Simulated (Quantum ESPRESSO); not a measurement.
# K2Se: band edges, effective masses and transport, part 3 of 5

Aim: where do the bands of K2Se have their extrema, how heavy are electrons and holes, and what Seebeck coefficient follows?

Quantum ESPRESSO 7.5; DFT LDA, scalar-relativistic, plane waves, GBRV ultrasoft pseudopotentials.

So far, gap on the ground-state mesh (eV): step 2 (a first look on a coarse mesh) 1.89; step 3 (relaxation) 2.11. The relaxed cell has a = 7.407 Å (conventional setting).

**4. Ground state**

The self-consistent density of the unstrained cell, on which its band runs build.

scf.in

```
 &control
    calculation='scf',
    prefix='x',
    outdir='./tmp',
    pseudo_dir='./pseudo',
    tprnfor=.true.,
    tstress=.true.,
 /
 &system
    ibrav=0,
    nat=3,
    ntyp=2,
    ecutwfc=40.0,
    ecutrho=240.0,
    occupations='fixed',
    nbnd=14,
 /
 &electrons
    conv_thr=1.0d-12,
    mixing_beta=0.7,
    electron_maxstep=100,
 /
ATOMIC_SPECIES
 K      39.0983  K.upf
 Se     78.9710  Se.upf
CELL_PARAMETERS angstrom
     0.000000000    3.703401391    3.703401391
     3.703401391    0.000000000    3.703401391
     3.703401391    3.703401391    0.000000000
ATOMIC_POSITIONS crystal
 K      0.250000000   0.250000000   0.250000000
 K      0.750000000   0.750000000   0.750000000
 Se     0.000000000   0.000000000   0.000000000
K_POINTS automatic
 6 6 6 0 0 0
```

Command:

```
> OMP_NUM_THREADS=1 mpirun -n 4 pw.x -nk 4 -in scf.in > scf.out
```

Log:

```text
[banner, memory and clock lines left out]
Program PWSCF v.7.5

     Message from routine setup:
     using ibrav=0 with symmetry is DISCOURAGED, use correct ibrav instead

     G-vector sticks info

     bravais-lattice index     =            0
     lattice parameter (alat)  =       9.8973  a.u.
     unit-cell volume          =     685.5339 (a.u.)^3
     number of atoms/cell      =            3
     number of atomic types    =            2
     number of electrons       =        24.00
     number of Kohn-Sham states=           14
     kinetic-energy cutoff     =      40.0000  Ry
     charge density cutoff     =     240.0000  Ry
     scf convergence threshold =      1.0E-12
     mixing beta               =       0.7000
     number of iterations used =            8  plain     mixing
     Exchange-correlation= SLA  PZ   NOGX NOGC
                           (   1   1   0   0   0   0   0)

     celldm(1)=   9.897253  celldm(2)=   0.000000  celldm(3)=   0.000000
     celldm(4)=   0.000000  celldm(5)=   0.000000  celldm(6)=   0.000000

     crystal axes: (cart. coord. in units of alat)
               a(1) = (   0.000000   0.707107   0.707107 )
               a(2) = (   0.707107   0.000000   0.707107 )
               a(3) = (   0.707107   0.707107   0.000000 )

     reciprocal axes: (cart. coord. in units 2 pi/alat)
               b(1) = ( -0.707107  0.707107  0.707107 )
               b(2) = (  0.707107 -0.707107  0.707107 )
               b(3) = (  0.707107  0.707107 -0.707107 )

     PseudoPot. # 1 for K  read from file:
     ./pseudo/K.upf
     Pseudo is Ultrasoft + core correction, Zval =  9.0
     Using radial grid of  841 points,  6 beta functions with:
                l(1) =   0
                l(2) =   0
                l(3) =   1
                l(4) =   1
                l(5) =   2
                l(6) =   2
     Q(r) pseudized with  6 coefficients,  rinner =    1.500   1.500   1.500
                                                       1.500   1.500

     PseudoPot. # 2 for Se read from file:
     ./pseudo/Se.upf
     Pseudo is Ultrasoft + core correction, Zval =  6.0
     Using radial grid of  877 points,  6 beta functions with:
                l(1) =   0
                l(2) =   0
                l(3) =   1
                l(4) =   1
                l(5) =   2
                l(6) =   2
     Q(r) pseudized with  8 coefficients,  rinner =    1.300   1.300   1.300
                                                       1.300   1.300

     atomic species   valence    mass     pseudopotential
     K                 9.00    39.09830     K ( 1.00)
     Se                6.00    78.97100     Se( 1.00)

     48 Sym. Ops., with inversion, found

   Cartesian axes

     site n.     atom                  positions (alat units)
         1        K      tau(   1) = (   0.3535534   0.3535534   0.3535534  )
         2        K      tau(   2) = (   1.0606602   1.0606602   1.0606602  )
         3        Se     tau(   3) = (   0.0000000   0.0000000   0.0000000  )

     number of k points=    16
                       cart. coord. in units 2pi/alat
        k(    1) = (   0.0000000   0.0000000   0.0000000), wk =   0.0092593
        k(    2) = (   0.1178511   0.1178511  -0.1178511), wk =   0.0740741
        k(    3) = (   0.2357023   0.2357023  -0.2357023), wk =   0.0740741
        k(    4) = (  -0.3535534  -0.3535534   0.3535534), wk =   0.0370370
        k(    5) = (   0.2357023   0.0000000  -0.0000000), wk =   0.0555556
        k(    6) = (   0.3535534   0.1178511  -0.1178511), wk =   0.2222222
        k(    7) = (  -0.2357023  -0.4714045   0.4714045), wk =   0.2222222
        k(    8) = (  -0.1178511  -0.3535534   0.3535534), wk =   0.2222222
        k(    9) = (   0.0000000  -0.2357023   0.2357023), wk =   0.1111111
        k(   10) = (   0.4714045   0.0000000  -0.0000000), wk =   0.0555556
        k(   11) = (  -0.1178511  -0.5892557   0.5892557), wk =   0.2222222
        k(   12) = (  -0.0000000  -0.4714045   0.4714045), wk =   0.1111111
        k(   13) = (  -0.7071068   0.0000000   0.0000000), wk =   0.0277778
        k(   14) = (  -0.2357023  -0.4714045   0.7071068), wk =   0.2222222
        k(   15) = (  -0.1178511  -0.3535534   0.5892557), wk =   0.2222222
        k(   16) = (  -0.7071068   0.2357023   0.0000000), wk =   0.1111111

     Dense  grid:    43143 G-vectors     FFT dimensions: (  50,  50,  50)

     Smooth grid:    23409 G-vectors     FFT dimensions: (  40,  40,  40)

     Initial potential from superposition of free atoms

     starting charge      22.9944, renormalised to      24.0000
     Starting wfcs are   20 randomized atomic wfcs

     per-process dynamical memory:    59.3 Mb

     Self-consistent Calculation

     iteration #  1     ecut=    40.00 Ry     beta= 0.70
     Davidson diagonalization with overlap
     ethr =  1.00E-02,  avg # of iterations =  4.1

     total energy              =    -157.11004544 Ry
     estimated scf accuracy    <       0.48094459 Ry

     iteration #  2     ecut=    40.00 Ry     beta= 0.70
     Davidson diagonalization with overlap
     ethr =  2.00E-03,  avg # of iterations =  4.3

     total energy              =    -157.30737978 Ry
     estimated scf accuracy    <       0.24816871 Ry

     iteration #  3     ecut=    40.00 Ry     beta= 0.70
     Davidson diagonalization with overlap
     ethr =  1.03E-03,  avg # of iterations =  2.4

     total energy              =    -157.34880352 Ry
     estimated scf accuracy    <       0.00870586 Ry

     iteration #  4     ecut=    40.00 Ry     beta= 0.70
     Davidson diagonalization with overlap
     c_bands:  1 eigenvalues not converged
     c_bands:  1 eigenvalues not converged
     ethr =  3.63E-05,  avg # of iterations = 14.8

     total energy              =    -157.36062059 Ry
     estimated scf accuracy    <       0.00342008 Ry

     iteration #  5     ecut=    40.00 Ry     beta= 0.70
     Davidson diagonalization with overlap
     ethr =  1.43E-05,  avg # of iterations =  4.6

     total energy              =    -157.36204548 Ry
     estimated scf accuracy    <       0.00127522 Ry

     iteration #  6     ecut=    40.00 Ry     beta= 0.70
     Davidson diagonalization with overlap
     ethr =  5.31E-06,  avg # of iterations =  2.4

     total energy              =    -157.36207477 Ry
     estimated scf accuracy    <       0.00021093 Ry

     iteration #  7     ecut=    40.00 Ry     beta= 0.70
     Davidson diagonalization with overlap
     ethr =  8.79E-07,  avg # of iterations =  5.2

     total energy              =    -157.36222806 Ry
     estimated scf accuracy    <       0.00010587 Ry

     iteration #  8     ecut=    40.00 Ry     beta= 0.70
     Davidson diagonalization with overlap
     ethr =  4.41E-07,  avg # of iterations =  2.3

     total energy              =    -157.36224210 Ry
     estimated scf accuracy    <       0.00000972 Ry

     iteration #  9     ecut=    40.00 Ry     beta= 0.70
     Davidson diagonalization with overlap
     ethr =  4.05E-08,  avg # of iterations =  9.9

     total energy              =    -157.36225679 Ry
     estimated scf accuracy    <       0.00000046 Ry

     iteration # 10     ecut=    40.00 Ry     beta= 0.70
     Davidson diagonalization with overlap
     ethr =  1.91E-09,  avg # of iterations = 12.8

     total energy              =    -157.36225876 Ry
     estimated scf accuracy    <       0.00000077 Ry

     iteration # 11     ecut=    40.00 Ry     beta= 0.70
     Davidson diagonalization with overlap
     ethr =  1.91E-09,  avg # of iterations =  2.0

     total energy              =    -157.36225793 Ry
     estimated scf accuracy    <       0.00000121 Ry

     iteration # 12     ecut=    40.00 Ry     beta= 0.70
     Davidson diagonalization with overlap
     ethr =  1.91E-09,  avg # of iterations =  5.0

     total energy              =    -157.36225848 Ry
     estimated scf accuracy    <       0.00000085 Ry

     iteration # 13     ecut=    40.00 Ry     beta= 0.70
     Davidson diagonalization with overlap
     ethr =  1.91E-09,  avg # of iterations =  2.0

     total energy              =    -157.36225833 Ry
     estimated scf accuracy    <       0.00000035 Ry

     iteration # 14     ecut=    40.00 Ry     beta= 0.70
     Davidson diagonalization with overlap
     ethr =  1.47E-09,  avg # of iterations =  4.1

     total energy              =    -157.36225843 Ry
     estimated scf accuracy    <          1.7E-09 Ry

     iteration # 15     ecut=    40.00 Ry     beta= 0.70
     Davidson diagonalization with overlap
     c_bands:  2 eigenvalues not converged
     c_bands:  2 eigenvalues not converged
     c_bands:  1 eigenvalues not converged
     ethr =  7.04E-12,  avg # of iterations = 22.4

     total energy              =    -157.36225845 Ry
     estimated scf accuracy    <          1.6E-09 Ry

     iteration # 16     ecut=    40.00 Ry     beta= 0.70
     Davidson diagonalization with overlap
     ethr =  6.74E-12,  avg # of iterations =  5.3

     total energy              =    -157.36225845 Ry
     estimated scf accuracy    <          4.3E-09 Ry

     iteration # 17     ecut=    40.00 Ry     beta= 0.70
     Davidson diagonalization with overlap
     ethr =  6.74E-12,  avg # of iterations =  1.0

     total energy              =    -157.36225845 Ry
     estimated scf accuracy    <          3.7E-09 Ry

     iteration # 18     ecut=    40.00 Ry     beta= 0.70
     Davidson diagonalization with overlap
     ethr =  6.74E-12,  avg # of iterations =  4.1

     total energy              =    -157.36225845 Ry
     estimated scf accuracy    <          1.1E-12 Ry

     iteration # 19     ecut=    40.00 Ry     beta= 0.70
     Davidson diagonalization with overlap
     c_bands:  1 eigenvalues not converged
     ethr =  1.00E-13,  avg # of iterations = 17.9

     End of self-consistent calculation

          k = 0.0000 0.0000 0.0000 (  2891 PWs)   bands (ev):

   -26.0806 -25.9902  -9.8866  -9.8866  -9.8866  -9.6293  -9.6293  -9.6293
    -7.4448   2.4954   2.4954   2.4954   4.8546   7.8964

          k = 0.1179 0.1179-0.1179 (  2911 PWs)   bands (ev):

   -26.0742 -25.9960  -9.8833  -9.8720  -9.8720  -9.6917  -9.6494  -9.6494
    -7.3675   2.2662   2.5360   2.5360   5.4859   7.9361

          k = 0.2357 0.2357-0.2357 (  2929 PWs)   bands (ev):

   -26.0571 -26.0119  -9.9022  -9.8300  -9.8300  -9.7768  -9.7016  -9.7016
    -7.2283   2.0270   2.6183   2.6183   6.5758   8.0974

          k =-0.3536-0.3536 0.3536 (  2914 PWs)   bands (ev):

   -26.0342 -26.0341  -9.9336  -9.7911  -9.7754  -9.7754  -9.7609  -9.7609
    -7.1649   1.9667   2.6599   2.6599   7.4132   7.4420

          k = 0.2357 0.0000-0.0000 (  2910 PWs)   bands (ev):

   -26.0726 -25.9974  -9.9050  -9.9050  -9.8060  -9.7812  -9.6190  -9.6190
    -7.3453   2.1850   2.5607   2.5607   5.6776   7.6613

          k = 0.3536 0.1179-0.1179 (  2933 PWs)   bands (ev):

   -26.0605 -26.0084  -9.9463  -9.9027  -9.8786  -9.7312  -9.6424  -9.6306
    -7.2341   2.0224   2.5868   2.6330   6.4632   7.5883

          k =-0.2357-0.4714 0.4714 (  2937 PWs)   bands (ev):

   -26.0415 -26.0265 -10.0198  -9.8801  -9.8626  -9.7026  -9.6767  -9.6616
    -7.1519   2.0342   2.5361   2.6810   6.7684   7.8099

          k =-0.1179-0.3536 0.3536 (  2922 PWs)   bands (ev):

   -26.0472 -26.0211 -10.0080  -9.8598  -9.7929  -9.7670  -9.7432  -9.6164
    -7.1708   2.0678   2.5161   2.6561   6.8090   7.7728

          k = 0.0000-0.2357 0.2357 (  2918 PWs)   bands (ev):

   -26.0648 -26.0046  -9.9411  -9.8307  -9.8139  -9.7901  -9.7135  -9.6089
    -7.2749   2.1155   2.5538   2.5834   6.2201   7.8875

          k = 0.4714 0.0000-0.0000 (  2918 PWs)   bands (ev):

   -26.0566 -26.0115 -10.0488  -9.9409  -9.9409  -9.6396  -9.5982  -9.5982
    -7.1801   1.8799   2.6856   2.6856   6.2920   7.9903

          k =-0.1179-0.5893 0.5893 (  2927 PWs)   bands (ev):

   -26.0467 -26.0207 -10.1266  -9.9410  -9.9329  -9.6184  -9.6115  -9.5819
    -7.1243   1.9261   2.6102   2.7234   6.1451   7.9276

          k =-0.0000-0.4714 0.4714 (  2936 PWs)   bands (ev):

   -26.0338 -26.0337 -10.1105  -9.9154  -9.8787  -9.6818  -9.6641  -9.5717
    -7.1207   2.1924   2.3306   2.7086   6.3598   7.9847

          k =-0.7071 0.0000 0.0000 (  2954 PWs)   bands (ev):

   -26.0486 -26.0186 -10.1695  -9.9597  -9.9597  -9.5880  -9.5880  -9.5546
    -7.1096   1.8089   2.7446   2.7446   5.9177   7.6571

          k =-0.2357-0.4714 0.7071 (  2938 PWs)   bands (ev):

   -26.0490 -26.0190 -10.0557  -9.9411  -9.8543  -9.7022  -9.6506  -9.5894
    -7.1571   2.0308   2.5203   2.6809   6.4746   8.0372

          k =-0.1179-0.3536 0.5893 (  2944 PWs)   bands (ev):

   -26.0338 -26.0338 -10.1048  -9.9598  -9.7827  -9.7791  -9.6007  -9.5959
    -7.1207   2.1777   2.3465   2.7083   6.3592   8.1806

          k =-0.7071 0.2357 0.0000 (  2934 PWs)   bands (ev):

   -26.0411 -26.0261 -10.1506  -9.9806  -9.8693  -9.6843  -9.5798  -9.5622
    -7.1068   2.0283   2.4927   2.7287   6.0894   7.9699

     highest occupied, lowest unoccupied level (ev):     2.7446    4.8546

!    total energy              =    -157.36225845 Ry
     estimated scf accuracy    <          4.6E-13 Ry

     The total energy is the sum of the following terms:
     one-electron contribution =     -53.34740880 Ry
     hartree contribution      =      33.04160140 Ry
     xc contribution           =     -47.21055714 Ry
     ewald contribution        =     -89.84589390 Ry

     convergence has been achieved in  19 iterations

     Forces acting on atoms (cartesian axes, Ry/au):

     atom    1 type  1   force =     0.00000000    0.00000000    0.00000000
     atom    2 type  1   force =    -0.00000000   -0.00000000    0.00000000
     atom    3 type  2   force =    -0.00000000   -0.00000000    0.00000000

     Total force =     0.000000     Total SCF correction =     0.000000

     Computing stress (Cartesian axis) and pressure

          total   stress  (Ry/bohr**3)                   (kbar)     P=       -4.02
  -0.00002733   0.00000000   0.00000000           -4.02        0.00        0.00
   0.00000000  -0.00002733   0.00000000            0.00       -4.02        0.00
   0.00000000   0.00000000  -0.00002733            0.00        0.00       -4.02

     XML data file, charge density, pseudopotentials, collected wavefunctions
```

It took 13 s on 4 MPI ranks of Arm Neoverse V2, shared host; peak memory 0.1 GiB; 51 s of CPU time.

At this level the gap is 2.11 eV on the k-mesh of the self-consistent run, which can miss the band edges.

[end of part 3 of 5]

[Launcher and loader lines and one remark on files are left out of these logs.]

[Logs are printed without paths, hosts, clocks, repeated set-up lines and the standing remarks that a program may print on its own settings, such as how far it seeks lower states.]

[Hosts, paths, dates, database ids (printed as entryN), source tags and the programs' standing remarks are cut or masked in the printed files.]
